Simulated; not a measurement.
# EuH2O2 (model structure): what the settings do to the optical spectrum

Settings are changed, step by step, from a base run on EuH2O2 (model structure). The cell was made here by substitution or stacking, whether or not such a phase is known.

Main program and level: unnamed code; DFT, PBE+U, plane-wave PAW, default files, scalar-relativistic, independent-particle optical response without local fields.

## Step 1: The structure

The cell holds 5 atoms: 1 Eu, 2 O and 2 H. Cell: a = 3.828 Å, b = 3.828 Å, c = 32.526 Å, α = 90.0°, β = 90.0°, γ = 59.2°. All Ca replaced by Eu in a single layer of CaH2O2. Vacuum lies along c. The height across the vacuum is the one that the program set for its solve, not the one typed.

Structure file:

```cif
data_structure
_symmetry_space_group_name_H-M 'P 1'
_symmetry_Int_Tables_number 1
_cell_length_a 3.8277
_cell_length_b 3.8277
_cell_length_c 32.5257
_cell_angle_alpha 90.000
_cell_angle_beta 90.000
_cell_angle_gamma 59.240
_cell_volume 409.50
loop_
_atom_site_label
_atom_site_type_symbol
_atom_site_fract_x
_atom_site_fract_y
_atom_site_fract_z
_atom_site_occupancy
Eu1 Eu 0.32933 0.33209 0.30962 1
O2 O 0.00000 0.00000 0.34670 1
O3 O 0.66142 0.66142 0.27254 1
H4 H 0.91172 0.08851 0.37669 1
H5 H 0.57292 0.74970 0.24255 1
```

## Step 2: Relaxation

Spectra hang on bond lengths, so the cell is first brought to its minimum.

This step: DFT, PBE+U, plane-wave PAW, default files, scalar-relativistic, relaxation.

The input, input.yaml:

```yaml
crystal:
  lattice:
    - [3.82770108, 0.0, 0.0]
    - [1.95767359, 3.2891959, 0.0]
    - [0.0, 0.0, 20.14121473]
  atoms:
    - { symbol: Eu, position: [0.32933318, 0.33209018, 0.5], spin: 7.0 }
    - { symbol: O, position: [0.0, 0.0, 0.5598824] }
    - { symbol: O, position: [0.66142336, 0.66142336, 0.4401176] }
    - { symbol: H, position: [0.91172372, 0.08850572, 0.60830592] }
    - { symbol: H, position: [0.57291764, 0.74969964, 0.39169408] }
  periodic: [true, true, false]
magnetization:
  spin_polarized: true
kpoints:
  mp_grid: { grid: [8, 8, 1] }
scf:
  occupations: { method: fermi_dirac, width: 0.05 }
hamiltonian:
  xc: pbe
  pseudopotentials: { kind: paw }
  hubbard: [{ species: Eu, l: f, u_eff: 6 }]
output:
  forces: true
  stress: true
relax:
  f_tol: 0.02
  max_steps: 50
  cell: {}
```

On the command line:

```bash
$ dft run input.yaml --threads 4 --pin off --max-ram 8192MiB --backend cpu --events-out ev --progress --plain --runs-dir out
```

Numbers of over 12 decimals in the logs are rounded to 6 here.

Log:

```text
[...]
cell:  # Å, volume = 432.3642 Å³
    - [3.917950, -0.025660, 0]
    - [1.981781, 3.379872, 0]
    - [0, 0, 32.525651]
  atoms:
    - { symbol: Eu, position: [0.295084, 0.366339, 0.309620] }
    - { symbol: O, position: [-0.038229, 0.033024, 0.346260] }
    - { symbol: O, position: [0.628399, 0.699653, 0.272981] }
    - { symbol: H, position: [0.961758, 0.033038, 0.376021] }
    - { symbol: H, position: [0.628386, 0.699665, 0.243220] }
[key lines of the parts left out:]
SCF converged after 8 iterations
Magnetization: 7.0000 μB (19.0000 up, 12.0000 down)
Free energy (F): -9936.747031 eV
Fermi energy:    -1.981467 eV
P = ½ c Tr σ = -0.0000 N/m
```

Run time: 84 s. Hardware: 4 threads of Intel Xeon 6975P-C (Granite Rapids), shared host; peak memory 1.1 GiB; 5.2 min of CPU time.

With the open boundary the program solves in a cell lengthened to 32.5 Å along the normal; volumes below are of that cell.

Step by step:

| step | energy less that of the first step (eV) | largest force component (eV/Å) | volume (Å³) |
| --- | --- | --- | --- |
| 1 | 0.0000 | 2.4769 | 409.50 |
| 2 | -0.0843 | 2.2889 | 420.46 |
| 3 | 0.0229 | 3.9631 | 415.70 |
| 4 | -0.2218 | 0.5078 | 421.19 |
| 5 | -0.2333 | 0.1252 | 425.77 |
| 6 | -0.2339 | 0.0060 | 428.48 |
| 7 | -0.2338 | 0.0014 | 428.79 |
| 8* | -0.2480 | 0.0012 | 428.79 |
| 9 | -0.2472 | 0.0046 | 431.51 |
| 10* | -0.2488 | 0.0043 | 431.51 |
| 11 | -0.2483 | 0.0210 | 432.39 |
| 12 | -0.2483 | 0.0002 | 432.36 |
| 13* | -0.2489 | 0.0001 | 432.36 |
| 13* | -0.2489 | 0.0001 | 432.36 |

Relaxation steps marked * repeat the geometry before them on a plane-wave basis chosen anew for their cell, so energy and pressure can jump there. Relaxation step 3 was tried and not accepted.

The run keeps the 2 symmetry operations that it works with, so distortions that break them were not tested.

| cell as run | before | after | change |
| --- | --- | --- | --- |
| a (Å) | 3.828 | 3.918 | +2.4 % |
| b (Å) | 3.828 | 3.918 | +2.4 % |
| γ (°) | 59.24 | 59.99 | +1.3 % |

The atoms that moved most (Å, along periodic axes as changes of fractional coordinates times the final cell, across vacuum about the mean position):

```
atom      dx      dy      dz  length
  H4   0.086  -0.189  -0.022   0.209
  H5   0.118  -0.171   0.022   0.209
  O2  -0.084   0.113  -0.014   0.141
  O3  -0.054   0.130   0.014   0.141
 Eu1  -0.066   0.117   0.000   0.134
```

The relaxed structure:

```xyz
5
Lattice="3.9179 -0.0257 0.0000 1.9818 3.3799 0.0000 0.0000 0.0000 32.5257" Properties=species:S:1:pos:R:3
Eu    1.8821    1.2306   10.0706
O    -0.0843    0.1126   11.2623
O     3.8486    2.3486    8.8789
H     3.8336    0.0870   12.2303
H     3.8486    2.3487    7.9109
```

The relaxation ends with a largest force component of 7.7e-5 eV/Å.

## Step 3: Spectrum

With the density converged, the vertical transitions are summed over the zone.

This step: DFT, PBE+U, plane-wave PAW, default files, scalar-relativistic, independent-particle optical response without local fields.

The input, input.yaml:

```yaml
crystal:
  lattice:
    - [3.9179499025, -0.0256604847, 0.0]
    - [1.9817808474, 3.3798719756, 0.0]
    - [0.0, 0.0, 19.32]
  atoms:
    - { symbol: Eu, position: [0.2950841192, 0.3663392408, 0.5], spin: 7.0 }
    - { symbol: O, position: [-0.0382292852, 0.0330241293, 0.5616836109] }
    - { symbol: O, position: [0.6283992307, 0.6996526452, 0.4383163891] }
    - { symbol: H, position: [0.9617582648, 0.0330377895, 0.6117866296] }
    - { symbol: H, position: [0.6283855705, 0.6996650952, 0.3882133704] }
magnetization:
  spin_polarized: true
kpoints:
  mp_grid: { grid: [8, 8, 1] }
scf:
  occupations: { method: gaussian, width: 0.02 }
hamiltonian:
  xc: pbe
  pseudopotentials: { kind: paw }
  hubbard: [{ species: Eu, l: f, u_eff: 6 }]
output:
  optics:
    e_range: [0, 12]
    de: 0.05
    sigma: 0.1
    nscf_kmesh: { grid: [12, 12, 1] }
    bands: { spectra_wanted_up_to: 12 }
```

Log:

```text
[...]
Crystal: 5 atoms, lattice volume = 256.821 Å³
Basis set: ecut = 420 eV, 5081 PW (Γ)
Bands: 29, of which v1, the nominal top of the filled ones, is band 16 counted from 1 (15 counted from 0)
[...]
k-points: 21 of 64 (time reversal used)
[...]
SCF 1 converged in 9 iterations: F = -9936.747230 eV  dr2 = 5.66e-13
[...]
SCF converged after 16 iterations (7 of them in the search for the orbital order of the open f shells)
Magnetization: 7.0000 μB (19.0000 up, 12.0000 down)
[...]
Free energy (F): -9936.747230 eV
[...]
Fermi energy:    0.279088 eV
[...]
(head of the table of spectra)
# eps_inf(xx yy zz) = 1.585876 1.585924 1.521467
# eps_inf_bands = all
# eps_inf_summed_bands(xx yy zz) = 1.538377 1.538423 1.483009
# eps_inf_completed(xx yy zz) = 1.585876 1.585924 1.521467
# k_sum = mesh_cells
# eps2_relative_error = 0.0013
# eps_inf_relative_error = 0.0050
# f_sum_n_eff(xx yy zz) = 14.225875 14.225564 16.367745 of n_electrons = 31.000000
# f_sum_n_eff_momentum_only(xx yy zz) = 17.437031 17.437548 19.549436
# n_bands = 61
# n_bands_set_by = photon_energy
# valid_up_to_ev = 16.500947
# evaluated_top_ev = 57.900000
# all_electron_strengths = true
# band_completion = completed
# lanczos_steps = 9
# wanted_up_to_ev = 12.000000
# change_inside_cells = 0.0005 (estimated)
```

The job ended after 51 s (4 threads; peak memory 2.2 GiB).

Read-outs, printed or worked out from the files:

```
magnetization                                         : 7 μB
absolute magnetization                                : 7.099 μB
site moments                                          : 6.769, -0.01095, -0.01095, 3.14e-4, 3.14e-4 μB
static polarisability along x                         : 0.9007 Å
onset (0.5 % absorbance, or the direct gap if higher) : 3.565 eV
strongest absorbance peak                             : 11.23 eV
peak absorbance                                       : 9.139 %
least direct gap on the mesh                          : 1.236 eV
bands summed                                          : 61
spectra valid up to                                   : 16.50 eV
program's estimate of the k-sum error in Im epsilon   : 0.13 %
electrons in the f-sum                                : 14.23
```

The absorbance of the free sheet, E ∥ x or y has structure finer than the step of the table below, so its rows give means over 0.25 eV, whole bins alone (the curve runs from 0 to 12 eV). Peaks (eV: height): 4.200: 2.55, 7.950: 5.70, 11.250: 9.10, 11.700: 7.75.

Absorbance of the free sheet, E ∥ x or y against photon energy; means over each step:

photon energy (eV), absorbance of the free sheet, E ∥ x or y (%) and a bar:
```
     0.75       0.00 
     1.00       0.00 
     1.25       0.06 
     1.50       0.08 
     1.75       0.06 
     2.00       0.07 
     2.25       0.09 
     2.50       0.10 
     2.75       0.11 
     3.00       0.11 
     3.25       0.13 
     3.50       0.35 #
     3.75       1.01 ###
     4.00       2.18 #######
     4.25       2.49 #########
     4.50       2.13 #######
     4.75       1.99 #######
     5.00       1.85 ######
     5.25       1.79 ######
     5.50       1.63 ######
     5.75       1.51 #####
     6.00       1.46 #####
     6.25       1.79 ######
     6.50       2.16 #######
     6.75       2.98 ##########
     7.00       3.73 #############
     7.25       4.05 ##############
     7.50       4.10 ##############
     7.75       4.87 #################
     8.00       5.48 ###################
     8.25       4.69 ################
     8.50       3.72 #############
     8.75       3.29 ###########
     9.00       3.18 ###########
     9.25       3.55 ############
     9.50       3.72 #############
     9.75       4.15 ##############
    10.00       5.20 ##################
    10.25       5.03 #################
    10.50       6.12 #####################
    10.75       6.29 ######################
    11.00       7.85 ###########################
    11.25       8.71 ##############################
    11.50       6.86 ########################
    11.75       7.05 ########################
```

## Step 4: Sum at the mesh points, 11×11×1

How good is the plain sum over mesh points?

input.yaml: that of step 3 with these lines changed.

```diff
@@ -26,3 +26,4 @@
     sigma: 0.1
-    nscf_kmesh: { grid: [12, 12, 1] }
+    nscf_kmesh: { grid: [11, 11, 1] }
+    kdotp_interpolation: "off"
     bands: { spectra_wanted_up_to: 12 }
```

Log:

```text
[...]
Crystal: 5 atoms, lattice volume = 256.821 Å³
Basis set: ecut = 420 eV, 5081 PW (Γ)
Bands: 29, of which v1, the nominal top of the filled ones, is band 16 counted from 1 (15 counted from 0)
[...]
k-points: 21 of 64 (time reversal used)
[...]
SCF 1 converged in 9 iterations: F = -9936.747230 eV  dr2 = 5.66e-13
[...]
SCF converged after 16 iterations (7 of them in the search for the orbital order of the open f shells)
Magnetization: 7.0000 μB (19.0000 up, 12.0000 down)
[...]
Free energy (F): -9936.747230 eV
[...]
Fermi energy:    0.279088 eV
[...]
(head of the table of spectra)
# eps_inf(xx yy zz) = 1.585732 1.585722 1.521199
# eps_inf_bands = all
# eps_inf_summed_bands(xx yy zz) = 1.538304 1.538291 1.482924
# eps_inf_completed(xx yy zz) = 1.585732 1.585722 1.521199
# k_sum = mesh_points (output.optics.kdotp_interpolation: off)
# eps_inf_relative_error = 0.0032
# f_sum_n_eff(xx yy zz) = 14.236549 14.236300 16.374011 of n_electrons = 31.000000
# f_sum_n_eff_momentum_only(xx yy zz) = 17.447428 17.447190 19.555758
# n_bands = 61
# n_bands_set_by = photon_energy
# valid_up_to_ev = 16.505578
# evaluated_top_ev = 57.750000
# all_electron_strengths = true
# band_completion = completed
# lanczos_steps = 9
# wanted_up_to_ev = 12.000000
```

It took 26 s on 4 threads; peak memory 1.5 GiB; 100 s of CPU time.

This step gave:

* static polarisability along x: 0.9005 Å
* spectra valid up to: 16.51 eV
* electrons in the f-sum: 14.24

The sum runs over mesh points 0.17 Å⁻¹ apart with no interpolation, so peaks are partly noise of the mesh and static values carry its error.

The absorbance of the free sheet has structure finer than the step of the table below, so its rows give means over 0.5 eV, whole bins alone (the curve runs from 0 to 12 eV). Peaks (eV: height): base run 4.20: 2.55, 7.95: 5.70, 11.25: 9.10, 11.70: 7.75; sum at the mesh points, 11×11×1 4.10: 2.75, 8.00: 5.94, 11.15: 8.95.

The runs together. Absorbance of the free sheet against photon energy; means over each step:

```csv
photon energy (eV),base run (%),"sum at the mesh points, 11×11×1 (%)"
0.5,0,0
1.0,0.00930,0.0102
1.5,0.0781,0.0724
2.0,0.0697,0.0689
2.5,0.0996,0.103
3.0,0.114,0.128
3.5,0.417,0.423
4.0,2.01,1.98
4.5,2.19,2.14
5.0,1.85,1.93
5.5,1.64,1.70
6.0,1.51,1.37
6.5,2.28,2.23
7.0,3.63,3.69
7.5,4.25,4.34
8.0,5.27,5.11
8.5,3.79,3.96
9.0,3.27,3.19
9.5,3.72,3.83
10.0,4.92,4.82
10.5,5.85,5.91
11.0,7.81,7.77
11.5,7.44,7.36
```

The static polarisability stays at 0.901 Å and the least direct gap stays at 1.24 eV, in 52 % of the base run's time.

## Step 5: Scissors of 0.8 eV

A scissors shift moves all empty bands up rigidly, as a cheap stand-in for the quasiparticle correction.

input.yaml: that of step 4 with these lines changed.

```diff
@@ -26,4 +26,4 @@
     sigma: 0.1
-    nscf_kmesh: { grid: [11, 11, 1] }
-    kdotp_interpolation: "off"
+    scissors: 0.8
+    nscf_kmesh: { grid: [12, 12, 1] }
     bands: { spectra_wanted_up_to: 12 }
```

Log:

```text
[...]
Crystal: 5 atoms, lattice volume = 256.821 Å³
Basis set: ecut = 420 eV, 5081 PW (Γ)
Bands: 29, of which v1, the nominal top of the filled ones, is band 16 counted from 1 (15 counted from 0)
[...]
k-points: 21 of 64 (time reversal used)
[...]
SCF 1 converged in 9 iterations: F = -9936.747230 eV  dr2 = 5.66e-13
[...]
SCF converged after 16 iterations (7 of them in the search for the orbital order of the open f shells)
Magnetization: 7.0000 μB (19.0000 up, 12.0000 down)
[...]
Free energy (F): -9936.747230 eV
[...]
Fermi energy:    0.279088 eV
[...]
(head of the table of spectra)
# eps_inf(xx yy zz) = 1.529262 1.529302 1.481371
# eps_inf_bands = all
# eps_inf_summed_bands(xx yy zz) = 1.478072 1.478111 1.438272
# eps_inf_completed(xx yy zz) = 1.529262 1.529302 1.481371
# k_sum = mesh_cells
# eps2_relative_error = 0.0014
# eps_inf_relative_error = 0.0056
# f_sum_n_eff(xx yy zz) = 13.771174 13.771079 15.809395 of n_electrons = 31.000000
# f_sum_n_eff_momentum_only(xx yy zz) = 16.987156 16.986223 19.022378
# n_bands = 57
# n_bands_set_by = photon_energy
# valid_up_to_ev = 16.257570
# evaluated_top_ev = 57.250000
# all_electron_strengths = true
# band_completion = completed
# lanczos_steps = 9
# wanted_up_to_ev = 12.000000
# change_inside_cells = 0.0004 (estimated)
```

Run time: 48 s. Hardware: 4 threads; peak memory 2.1 GiB.

Numbers from this step:

```
static polarisability along x                         : 0.8137 Å
onset (0.5 % absorbance, or the direct gap if higher) : 4.342 eV
least direct gap on the mesh                          : 2.036 eV
bands summed                                          : 57
spectra valid up to                                   : 16.26 eV
program's estimate of the k-sum error in Im epsilon   : 0.14 %
electrons in the f-sum                                : 13.77
```

The absorbance of the free sheet has structure finer than the step of the table below, so its rows give means over 0.25 eV, whole bins alone (the curve runs from 0 to 12 eV). Peaks (eV: height): base run 4.200: 2.55, 7.950: 5.70, 11.250: 9.10, 11.700: 7.75; scissors of 0.8 eV 5.000: 3.02, 8.750: 6.23.

The runs together. Table of absorbance of the free sheet by photon energy; means over each step:

```csv
photon energy (eV),base run (%),scissors of 0.8 eV (%)
0.75,0,0
1.00,0.00132,0
1.25,0.0646,0
1.50,0.0800,0
1.75,0.0564,4.4e-4
2.00,0.0686,0.0743
2.25,0.0907,0.136
2.50,0.0993,0.0858
2.75,0.109,0.0900
3.00,0.112,0.119
3.25,0.126,0.131
3.50,0.349,0.138
3.75,1.01,0.143
4.00,2.18,0.150
4.25,2.49,0.305
4.50,2.13,1.04
4.75,1.99,2.36
5.00,1.85,2.95
5.25,1.79,2.59
5.50,1.63,2.35
5.75,1.51,2.17
6.00,1.46,2.07
6.25,1.79,1.90
6.50,2.16,1.74
6.75,2.98,1.65
7.00,3.73,1.89
7.25,4.05,2.30
7.50,4.10,3.16
7.75,4.87,4.00
8.00,5.48,4.42
8.25,4.69,4.49
8.50,3.72,5.15
8.75,3.29,5.99
9.00,3.18,5.36
9.25,3.55,4.21
9.50,3.72,3.65
9.75,4.15,3.42
10.00,5.20,3.79
10.25,5.03,4.02
10.50,6.12,4.25
10.75,6.29,5.52
11.00,7.85,5.32
11.25,8.71,6.44
11.50,6.86,6.54
11.75,7.05,8.05
```

The static polarisability goes from 0.901 to 0.814 Å, the least direct gap goes from 1.24 to 2.04 eV and the onset goes from 3.56 to 4.34 eV, at about the same cost.

## Step 6: One more variant

In this try the input is made faulty on purpose, to show what that does.

input.yaml: that of step 5 with these lines changed.

```diff
@@ -17,2 +17,3 @@
   occupations: { method: gaussian, width: 0.02 }
+  max_iter: 60
 hamiltonian:
@@ -20,3 +21,3 @@
   pseudopotentials: { kind: paw }
-  hubbard: [{ species: Eu, l: f, u_eff: 6 }]
+  hubbard: { sites: [{ species: H, l: g, u_eff: 30.0 }] }
 output:
@@ -26,3 +27,2 @@
     sigma: 0.1
-    scissors: 0.8
     nscf_kmesh: { grid: [12, 12, 1] }
```

Log:

```text
Error: YAML parse error: error: line 22 column 12: hamiltonian.hubbard: unknown variant `g`, expected one of `s`, `p`, `d`, `f`
  --> <input>:22:12
   |
20 |   xc: pbe
21 |   pseudopotentials: { kind: paw }
22 |   hubbard: { sites: [{ species: H, l: g, u_eff: 30.0 }] }
   |            ^ hamiltonian.hubbard: unknown variant `g`, expected one of `s`, `p`, `d`, `f`
23 | output:
24 |   optics:
   |
```

It took 0.02 s on 4 threads; peak memory 0.03 GiB.

The run ended with an error.

The program's message: “Error: YAML parse error: error: line 22 column 12: hamiltonian.hubbard: unknown variant `g`, expected one of `s`, `p`, `d`, `f`”

The change that led to it: hamiltonian.hubbard.

The base run's input doesn't have this fault.

[end of part 1 of 2]

[Logs are printed without paths, hosts, clocks, repeated set-up lines and the standing remarks that a program may print on its own settings, such as how far it seeks lower states.]

[Hosts, paths, dates, database ids (printed as entryN), source tags and the programs' standing remarks are cut or masked in the printed files.]
